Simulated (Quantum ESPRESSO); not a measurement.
# Angle-resolved view of monolayer T-ZrS2, strain -1 %, part 2 of 3

Aim: the bands that angle-resolved photoemission would see on monolayer T-ZrS2, strain -1 %, and the vacuum level.

Quantum ESPRESSO 7.5; DFT, PBEsol, plane waves, ultrasoft GBRV pseudopotentials, scalar-relativistic.

So far, gap on the k-mesh (eV): step 2 (relaxation) 0.916.

## Step 3: Self-consistent run

The self-consistent run comes first.

Contents of scf.in:

```
&control
  calculation = 'scf'
  prefix = 'pes'
  outdir = './tmp'
  pseudo_dir = './pp'
  tprnfor = .true.
/
&system
  ibrav = 0
  nat = 3
  ntyp = 2
  ecutwfc = 40.0
  ecutrho = 200.0
  occupations = 'smearing'
  nbnd = 20
  smearing = 'fd'
  degauss = 0.00147
/
&electrons
  conv_thr = 1.8e-08
  mixing_beta = 0.3
  electron_maxstep = 120
  mixing_mode = 'local-TF'
/
ATOMIC_SPECIES
S 32.0600 s_pbesol_v1.4.uspp.F.UPF
Zr 91.2240 zr_pbesol_v1.uspp.F.UPF
CELL_PARAMETERS angstrom
 3.593699040 0.000000000 0.000000000
 -1.796849520 3.112233210 0.000000000
 0.000000000 0.000000000 17.915639090
ATOMIC_POSITIONS crystal
S 0.333333330 0.666666670 0.581468440
Zr 0.000000000 0.000000000 0.500000000
S 0.666666670 0.333333330 0.418531560
K_POINTS automatic
12 12 1 0 0 0
```

The run is started by

```bash
$ OMP_NUM_THREADS=1 mpirun -n 4 pw.x -nk 4 -in scf.in > scf.out
```

The log of the run:

```text
[banner, memory and clock lines left out]
Program PWSCF v.7.5 starts

          URL

     Message from routine setup:
     using ibrav=0 with symmetry is DISCOURAGED, use correct ibrav instead

     G-vector sticks info

     bravais-lattice index     =            0
     lattice parameter (alat)  =       6.7911  a.u.
     unit-cell volume          =    1352.2056 (a.u.)^3
     number of atoms/cell      =            3
     number of atomic types    =            2
     number of electrons       =        24.00
     number of Kohn-Sham states=           20
     kinetic-energy cutoff     =      40.0000  Ry
     charge density cutoff     =     200.0000  Ry
     scf convergence threshold =      1.8E-08
     mixing beta               =       0.3000
     number of iterations used =            8  local-TF  mixing
     Exchange-correlation= SLA  PW   PSX  PSC
                           (   1   4  10   8   0   0   0)

     celldm(1)=   6.791107  celldm(2)=   0.000000  celldm(3)=   0.000000
     celldm(4)=   0.000000  celldm(5)=   0.000000  celldm(6)=   0.000000

     crystal axes: (cart. coord. in units of alat)
               a(1) = (   1.000000   0.000000   0.000000 )
               a(2) = (  -0.500000   0.866025   0.000000 )
               a(3) = (   0.000000   0.000000   4.985292 )

     reciprocal axes: (cart. coord. in units 2 pi/alat)
               b(1) = (  1.000000  0.577351 -0.000000 )
               b(2) = (  0.000000  1.154701  0.000000 )
               b(3) = (  0.000000 -0.000000  0.200590 )

     PseudoPot. # 1 for S  read from file:
     ./pp/s_pbesol_v1.4.uspp.F.UPF
     Pseudo is Ultrasoft + core correction, Zval =  6.0
     Generated by new atomic code, or converted to UPF format
     Using radial grid of  907 points,  6 beta functions with:
                l(1) =   0
                l(2) =   0
                l(3) =   1
                l(4) =   1
                l(5) =   2
                l(6) =   2
     Q(r) pseudized with  8 coefficients,  rinner =    1.300   1.300   1.300
                                                       1.300   1.300

     PseudoPot. # 2 for Zr read from file:
     ./pp/zr_pbesol_v1.uspp.F.UPF
     Pseudo is Ultrasoft + core correction, Zval = 12.0
     Generated by new atomic code, or converted to UPF format
     Using radial grid of  887 points,  6 beta functions with:
                l(1) =   0
                l(2) =   0
                l(3) =   1
                l(4) =   1
                l(5) =   2
                l(6) =   2
     Q(r) pseudized with  6 coefficients,  rinner =    1.200   1.200   1.200
                                                       1.200   1.200

     atomic species   valence    mass     pseudopotential
     S                 6.00    32.06000     S ( 1.00)
     Zr               12.00    91.22400     Zr( 1.00)

     12 Sym. Ops., with inversion, found

   Cartesian axes

     site n.     atom                  positions (alat units)
         1        S      tau(   1) = (  -0.0000000   0.5773500   2.8987900  )
         2        Zr     tau(   2) = (   0.0000000   0.0000000   2.4926460  )
         3        S      tau(   3) = (   0.5000000   0.2886750   2.0865020  )

     number of k points=    19  Fermi-Dirac smearing, width (Ry)=  0.0015
                       cart. coord. in units 2pi/alat
        k(    1) = (   0.0000000   0.0000000   0.0000000), wk =   0.0138889
        k(    2) = (   0.0000000   0.0962251   0.0000000), wk =   0.0833333
        k(    3) = (   0.0000000   0.1924502   0.0000000), wk =   0.0833333
        k(    4) = (   0.0000000   0.2886753   0.0000000), wk =   0.0833333
        k(    5) = (   0.0000000   0.3849004   0.0000000), wk =   0.0833333
        k(    6) = (   0.0000000   0.4811254   0.0000000), wk =   0.0833333
        k(    7) = (   0.0000000  -0.5773505   0.0000000), wk =   0.0416667
        k(    8) = (   0.0833333   0.1443376   0.0000000), wk =   0.0833333
        k(    9) = (   0.0833333   0.2405627   0.0000000), wk =   0.1666667
        k(   10) = (   0.0833333   0.3367878   0.0000000), wk =   0.1666667
        k(   11) = (   0.0833333   0.4330129   0.0000000), wk =   0.1666667
        k(   12) = (   0.0833333   0.5292380   0.0000000), wk =   0.1666667
        k(   13) = (   0.1666667   0.2886753   0.0000000), wk =   0.0833333
        k(   14) = (   0.1666667   0.3849004   0.0000000), wk =   0.1666667
        k(   15) = (   0.1666667   0.4811254   0.0000000), wk =   0.1666667
        k(   16) = (   0.1666667   0.5773505   0.0000000), wk =   0.0833333
        k(   17) = (   0.2500000   0.4330129   0.0000000), wk =   0.0833333
        k(   18) = (   0.2500000   0.5292380   0.0000000), wk =   0.1666667
        k(   19) = (   0.3333333   0.5773505   0.0000000), wk =   0.0277778

     Dense  grid:    64605 G-vectors     FFT dimensions: (  32,  32, 160)

     Smooth grid:    46355 G-vectors     FFT dimensions: (  27,  27, 144)

     Initial potential from superposition of free atoms

     starting charge      23.9980, renormalised to      24.0000

     negative rho (up, down):  6.040E-02 0.000E+00
     Starting wfcs are   21 randomized atomic wfcs

     per-process dynamical memory:    53.1 Mb

     Self-consistent Calculation

     iteration #  1     ecut=    40.00 Ry     beta= 0.30
     Davidson diagonalization with overlap
     ethr =  1.00E-02,  avg # of iterations =  5.4

     Threshold (ethr) on eigenvalues was too large:
     Diagonalizing with lowered threshold

     Davidson diagonalization with overlap
     ethr =  6.65E-04,  avg # of iterations =  2.6

     negative rho (up, down):  6.018E-02 0.000E+00

     total energy              =    -147.52508534 Ry
     estimated scf accuracy    <       0.16716944 Ry

     iteration #  2     ecut=    40.00 Ry     beta= 0.30
     Davidson diagonalization with overlap
     ethr =  6.97E-04,  avg # of iterations =  1.1

     negative rho (up, down):  6.075E-02 0.000E+00

     total energy              =    -147.48363762 Ry
     estimated scf accuracy    <       0.09753992 Ry

     iteration #  3     ecut=    40.00 Ry     beta= 0.30
     Davidson diagonalization with overlap
     ethr =  4.06E-04,  avg # of iterations =  4.8

     negative rho (up, down):  6.188E-02 0.000E+00

     total energy              =    -147.49790897 Ry
     estimated scf accuracy    <       0.01261037 Ry

     iteration #  4     ecut=    40.00 Ry     beta= 0.30
     Davidson diagonalization with overlap
     ethr =  5.25E-05,  avg # of iterations =  7.2

     negative rho (up, down):  6.311E-02 0.000E+00

     total energy              =    -147.49625169 Ry
     estimated scf accuracy    <       0.00721285 Ry

     iteration #  5     ecut=    40.00 Ry     beta= 0.30
     Davidson diagonalization with overlap
     ethr =  3.01E-05,  avg # of iterations =  3.1

     negative rho (up, down):  6.255E-02 0.000E+00

     total energy              =    -147.49705447 Ry
     estimated scf accuracy    <       0.00153866 Ry

     iteration #  6     ecut=    40.00 Ry     beta= 0.30
     Davidson diagonalization with overlap
     ethr =  6.41E-06,  avg # of iterations =  7.2

     negative rho (up, down):  6.253E-02 0.000E+00

     total energy              =    -147.49682585 Ry
     estimated scf accuracy    <       0.00106379 Ry

     iteration #  7     ecut=    40.00 Ry     beta= 0.30
     Davidson diagonalization with overlap
     ethr =  4.43E-06,  avg # of iterations =  6.7

     negative rho (up, down):  6.312E-02 0.000E+00

     total energy              =    -147.49690262 Ry
     estimated scf accuracy    <       0.00071315 Ry

     iteration #  8     ecut=    40.00 Ry     beta= 0.30
     Davidson diagonalization with overlap
     ethr =  2.97E-06,  avg # of iterations =  5.3

     negative rho (up, down):  6.498E-02 0.000E+00

     total energy              =    -147.49671370 Ry
     estimated scf accuracy    <       0.00074990 Ry

     iteration #  9     ecut=    40.00 Ry     beta= 0.30
     Davidson diagonalization with overlap
     ethr =  2.97E-06,  avg # of iterations =  8.0

     negative rho (up, down):  6.348E-02 0.000E+00

     total energy              =    -147.49685896 Ry
     estimated scf accuracy    <       0.00011489 Ry

     iteration # 10     ecut=    40.00 Ry     beta= 0.30
     Davidson diagonalization with overlap
     ethr =  4.79E-07,  avg # of iterations =  8.0

     negative rho (up, down):  6.316E-02 0.000E+00

     total energy              =    -147.49686825 Ry
     estimated scf accuracy    <       0.00001805 Ry

     iteration # 11     ecut=    40.00 Ry     beta= 0.30
     Davidson diagonalization with overlap
     ethr =  7.52E-08,  avg # of iterations =  3.2

     negative rho (up, down):  6.270E-02 0.000E+00

     total energy              =    -147.49687267 Ry
     estimated scf accuracy    <       0.00000195 Ry

     iteration # 12     ecut=    40.00 Ry     beta= 0.30
     Davidson diagonalization with overlap
     ethr =  8.13E-09,  avg # of iterations =  7.2

     negative rho (up, down):  6.273E-02 0.000E+00

     total energy              =    -147.49687318 Ry
     estimated scf accuracy    <       0.00000036 Ry

     iteration # 13     ecut=    40.00 Ry     beta= 0.30
     Davidson diagonalization with overlap
     ethr =  1.51E-09,  avg # of iterations =  2.3

     negative rho (up, down):  6.273E-02 0.000E+00

     total energy              =    -147.49687321 Ry
     estimated scf accuracy    <       0.00000019 Ry

     iteration # 14     ecut=    40.00 Ry     beta= 0.30
     Davidson diagonalization with overlap
     ethr =  7.81E-10,  avg # of iterations =  2.0

     negative rho (up, down):  6.273E-02 0.000E+00

     End of self-consistent calculation

          k = 0.0000 0.0000 0.0000 (  5781 PWs)   bands (ev):

   -50.4791 -28.6134 -28.4272 -28.4272 -14.4283 -13.2028  -5.8205  -4.5049
    -4.5049  -2.8307  -1.7966  -1.7966  -0.1840  -0.1840   0.6760   3.4925
     3.4925   3.7205   4.1449   4.4471

          k = 0.0000 0.0962 0.0000 (  5742 PWs)   bands (ev):

   -50.4774 -28.6083 -28.4502 -28.4321 -14.3493 -13.2132  -5.7230  -4.6919
    -4.4592  -2.6330  -2.3133  -2.0247  -0.1141   0.0919   0.7894   3.0995
     3.4452   3.9168   4.3420   4.7577

          k = 0.0000 0.1925 0.0000 (  5734 PWs)   bands (ev):

   -50.4727 -28.5947 -28.5122 -28.4453 -14.1298 -13.2398  -5.4604  -4.9993
    -4.3498  -3.3139  -2.4185  -2.3569  -0.2119   0.6128   1.0845   2.7112
     3.3898   4.3654   4.7545   5.2183

          k = 0.0000 0.2887 0.0000 (  5774 PWs)   bands (ev):

   -50.4662 -28.5980 -28.5734 -28.4634 -13.8287 -13.2609  -5.3562  -4.9738
    -4.2614  -4.2558  -2.7022  -2.3878  -0.4518   1.0811   1.4098   2.8449
     3.4612   4.9208   5.2662   5.7938

          k = 0.0000 0.3849 0.0000 (  5774 PWs)   bands (ev):

   -50.4597 -28.6786 -28.5556 -28.4813 -13.5875 -13.1952  -5.6579  -4.9877
    -4.3836  -4.2510  -2.7940  -2.7377  -0.6720   1.4204   1.7100   3.5174
     3.6614   5.1128   5.7153   6.0092

          k = 0.0000 0.4811 0.0000 (  5794 PWs)   bands (ev):

   -50.4550 -28.7375 -28.5416 -28.4944 -13.5295 -13.0038  -6.1344  -4.9075
    -4.3034  -4.1902  -3.0539  -2.7693  -0.8159   1.6496   1.9837   3.8605
     4.3706   4.6583   5.4310   6.6210

          k = 0.0000-0.5774 0.0000 (  5802 PWs)   bands (ev):

   -50.4533 -28.7589 -28.5364 -28.4992 -13.5282 -12.9069  -6.3350  -4.7374
    -4.3315  -4.2860  -3.0953  -2.7463  -0.8712   1.7394   2.1160   3.9407
     4.3639   4.8044   5.4081   6.6384

          k = 0.0833 0.1443 0.0000 (  5755 PWs)   bands (ev):

   -50.4742 -28.5989 -28.4916 -28.4423 -14.1996 -13.2321  -5.5375  -4.9250
    -4.3961  -2.9438  -2.4412  -2.4064   0.1485   0.1513   1.0428   2.8487
     3.2666   4.2467   4.6293   5.0967

          k = 0.0833 0.2406 0.0000 (  5759 PWs)   bands (ev):

[...]
3.1716   4.7307   5.1093   5.6425

          k = 0.0833 0.3368 0.0000 (  5783 PWs)   bands (ev):

[...]
3.5177   5.3107   5.6284   6.1708

          k = 0.0833 0.4330 0.0000 (  5786 PWs)   bands (ev):

[...]
4.1753   5.2438   5.8172   6.2355

          k = 0.0833 0.5292 0.0000 (  5792 PWs)   bands (ev):

[...]
4.6970   4.8250   5.5737   6.9847

          k = 0.1667 0.2887 0.0000 (  5769 PWs)   bands (ev):

[...]
3.4057   5.2462   5.6361   6.1826

          k = 0.1667 0.3849 0.0000 (  5770 PWs)   bands (ev):

[...]
4.0666   5.8168   6.1030   6.5251

          k = 0.1667 0.4811 0.0000 (  5782 PWs)   bands (ev):

[...]
4.5061   5.6622   6.1392   6.6864

          k = 0.1667 0.5774 0.0000 (  5783 PWs)   bands (ev):

   -50.4518 -28.7298 -28.5530 -28.5325 -13.3891 -12.9801  -6.0039  -5.0746
    -4.2076  -4.0594  -3.7199  -3.1571  -0.0791   1.6182   1.7349   3.3383
     4.5255   5.4920   6.1411   7.2981

          k = 0.2500 0.4330 0.0000 (  5771 PWs)   bands (ev):

   -50.4533 -28.6948 -28.5670 -28.5357 -13.2708 -13.1880  -5.5669  -5.2225
    -4.3518  -4.0205  -3.9618  -3.0238   0.4295   0.8959   1.8926   3.0022
     4.4222   6.3096   6.3322   6.7243

          k = 0.2500 0.5292 0.0000 (  5775 PWs)   bands (ev):

   -50.4509 -28.6970 -28.6000 -28.5301 -13.2577 -13.0742  -5.6279  -5.2165
    -4.5844  -3.9500  -3.8408  -3.2971   0.4286   1.2574   1.6681   3.2377
     4.2214   6.3673   6.6631   7.0320

          k = 0.3333 0.5774 0.0000 (  5769 PWs)   bands (ev):

   -50.4500 -28.6553 -28.6553 -28.5278 -13.1440 -13.1440  -5.2640  -5.2640
    -5.0894  -3.7817  -3.7817  -3.5101   0.6524   1.3648   1.3648   3.6519
     3.6519   6.7631   7.3441   7.3442

     the Fermi energy is    -1.3258 ev

!    total energy              =    -147.49687322 Ry
     estimated scf accuracy    <       0.00000001 Ry
     smearing contrib. (-TS)   =      -0.00000000 Ry
     internal energy E=F+TS    =    -147.49687322 Ry

     The total energy is F=E-TS. E is the sum of the following terms:
     one-electron contribution =    -635.37879364 Ry
     hartree contribution      =     318.18391683 Ry
     xc contribution           =     -34.42179485 Ry
     ewald contribution        =     204.11979844 Ry

     convergence has been achieved in  14 iterations

     negative rho (up, down):  6.273E-02 0.000E+00

     Forces acting on atoms (cartesian axes, Ry/au):

     atom    1 type  1   force =     0.00000000   -0.00000000    0.00281423
     atom    2 type  2   force =     0.00000000    0.00000000    0.00000000
     atom    3 type  1   force =     0.00000000   -0.00000000   -0.00281423

     Total force =     0.003980     Total SCF correction =     0.000284

     XML data file, charge density, pseudopotentials, collected wavefunctions

                                        0.00s GPU  (     481 calls)
```

Elapsed: 25 s, on 4 MPI ranks of Arm Neoverse V1, shared host; 100 s of CPU time.

This step gave:

| Quantity | Value |
| --- | --- |
| free energy | -2006.7972 eV |
| Fermi energy | -1.326 eV |
| gap on the k-mesh | 0.9254 eV |

## Step 4: Planar potential and vacuum level

pp.x writes the bare plus Hartree potential and average.x takes its planar mean, whose flat part in the vacuum is the vacuum level.

Contents of pp.in:

```
&inputpp
  prefix = 'pes'
  outdir = './tmp'
  filplot = 'v.dat'
  plot_num = 11
/
```

Contents of average.in:

```
1
v.dat
1.0
400
3
3.779
```

The run is started by

```bash
$ OMP_NUM_THREADS=1 pp.x -in pp.in > pp.out
$ OMP_NUM_THREADS=1 average.x < average.in > average.out
```

The log of the run:

```text
[banner, memory and clock lines left out]
Program POST-PROC v.7.5 starts

          URL

     ./tmp/pes.save/

     IMPORTANT: XC functional enforced from input :
     Exchange-correlation= PBESOL
                           (   1   4  10   8   0   0   0)
     Any further DFT definition will be discarded
     Please, verify this is what you really want

     G-vector sticks info

     negative rho (up, down):  6.273E-02 0.000E+00

     Calling punch_plot, plot_num =  11
     Writing data to file  v.dat
     Message from routine chdens:
     namelist plot not found or invalid, exiting
```

It took 1.9 s on 1 MPI rank.

Numbers from this step:

```yaml
ionisation_potential_upper_face: 6.305 eV
upper_vacuum_level_less_the_lowest_empty_level_kohn_sham_affinity: 5.380 eV
ionisation_potential_lower_face: 6.305 eV
```

From the valence-band maximum. The planar mean, electrostatic potential by z:

| z (Å) | planar mean, electrostatic potential (eV) |
| --- | --- |
| 0.0 | 6.31 |
| 0.5 | 6.31 |
| 1.0 | 6.31 |
| 1.5 | 6.31 |
| 2.0 | 6.31 |
| 2.5 | 6.31 |
| 3.0 | 6.31 |
| 3.5 | 6.31 |
| 4.0 | 6.30 |
| 4.5 | 6.30 |
| 5.0 | 6.29 |
| 5.5 | 6.24 |
| 6.0 | 5.96 |
| 6.5 | 4.59 |
| 7.0 | -1.69 |
| 7.5 | -9.50 |
| 8.0 | -6.28 |
| 8.5 | -12.0 |
| 9.0 | -20.7 |
| 9.5 | -9.80 |
| 10.0 | -7.07 |
| 10.5 | -8.98 |
| 11.0 | -0.00302 |
| 11.5 | 4.99 |
| 12.0 | 6.05 |
| 12.5 | 6.25 |
| 13.0 | 6.29 |
| 13.5 | 6.30 |
| 14.0 | 6.30 |
| 14.5 | 6.31 |
| 15.0 | 6.31 |
| 15.5 | 6.31 |
| 16.0 | 6.31 |
| 16.5 | 6.31 |
| 17.0 | 6.31 |
| 17.5 | 6.31 |

[end of part 2 of 3]

[Logs are printed without paths, hosts, clocks, repeated set-up lines and the standing remarks that a program may print on its own settings, such as how far it seeks lower states.]

[Hosts, paths, dates, database ids (printed as entryN), source tags and the programs' standing remarks are cut or masked in the printed files.]

[Maps of the electrostatic potential energy from the unnamed code leave out the sawtooth potential of an applied field or a dipole correction, so their vacuum need not be flat; work functions include it.]
